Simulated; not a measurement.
# GaAs (F-43m): energy less the reference against volume, fitted and tested on a withheld row

System: GaAs (F-43m), 1 Ga and 1 As in the cell. From the study “GaAs (F-43m): zone-centre modes under pressure”.

Method: DFT r2SCAN, scalar-relativistic, plane waves, PAW; PAW set soft_1. Settings shared by all rows: cutoff 500 eV. The PAW files were made for PBE; the program adapts parts of them to the functional of the run, but their partial waves stay those of PBE, an approximation that was not tested in this session. Only the zone centre was solved, so an instability at another wavevector cannot show here.

Each row is one cell with its response, relaxed at fixed volume as far as symmetry leaves anything free; energies are extrapolated to zero smearing, and E0 is that at rest; shape and atoms are relaxed in each cell where symmetry leaves them free.

Computed values, one withheld:

| volume (Å³/atom) | energy less the reference (meV/atom) |
| --- | --- |
| 20.461 | 62.43 |
| 20.916 | 38.38 |
| 21.371 | 20.76 |
| 21.825 | 8.88 |
| 22.28 | 2.14 |
| 22.507 | 0.53 |
| 22.735 | 0.00 |
| 23.189 | 1.97 |
| 23.644 | ? |
| 24.099 | 16.53 |

**Question.** Choose a law, fit it, and give the withheld energy less the reference (volume = 23.644 Å³/atom).

**Law.** Energy against volume follows the Birch–Murnaghan form, which is a polynomial in the Eulerian strain: third order, a cubic in t = (V/22.507)^(−2/3) − 1. In symbols, E = c0 + c1 t + c2 t² + c3 t³, with energy less the reference in meV/atom.

**Fit.** Least squares on 9 rows gives c0 = 0.53264, c1 = 158.262, c2 = 11762.1 and c3 = 3209.25.

```
volume (Å³/atom)          t  computed     fit  computed − fit
          20.461   0.065599     62.43  62.436          -0.006
          20.916   0.050089     38.38  38.373           0.007
          21.371   0.035131     20.76  20.748           0.012
          21.825   0.020725      8.88   8.894          -0.014
           22.28  0.0067809      2.14   2.148          -0.008
          22.507          0      0.53   0.533          -0.003
          22.735  -0.006697      0.00  -0.001           0.001
          23.189  -0.019704      1.97   1.956           0.014
          24.099   -0.04454     16.53  16.534          -0.004
```

The slope vanishes at t = -0.006746, so the minimum lies at V = 22.507 × (1 + t)^(−3/2) = 22.74 Å³/atom. There B = V d²E/dV² = (4/9)(1 + t)² (d²E/dt²) / V = 72.3 GPa.

**Prediction.** At volume = 23.644 Å³/atom, t = -0.032321, so the law predicts 7.597 meV/atom. The computed value is 7.61 meV/atom, 0.013 above the prediction. The row lies between fitted rows, so this is an interpolation. The miss is 1.5 times the rms residual of the fit, 0.009.

Measured cost of this study's runs, whether or not they are used above (r2SCAN, GaAs, 2 atoms, cutoff 500 eV), all on 4 threads of AMD EPYC 9B45 (Zen 5), shared host:

| run | k-mesh | runs | wall time |
| --- | --- | --- | --- |
| cell relaxation | 8×8×8 | 1 | 2.2 s |
| cell relaxation | 16×16×16 | 1 | 5.5 s |
| DFPT phonons | 16×16×16 | 10 | 1.7 to 2 min each |
| SCF | 16×16×16 | 9 | 1.8 to 2.4 s each |

[Logs are printed without paths, hosts, clocks, repeated set-up lines and the standing remarks that a program may print on its own settings, such as how far it seeks lower states.]

[Hosts, paths, dates, database ids (printed as entryN), source tags and the programs' standing remarks are cut or masked in the printed files.]
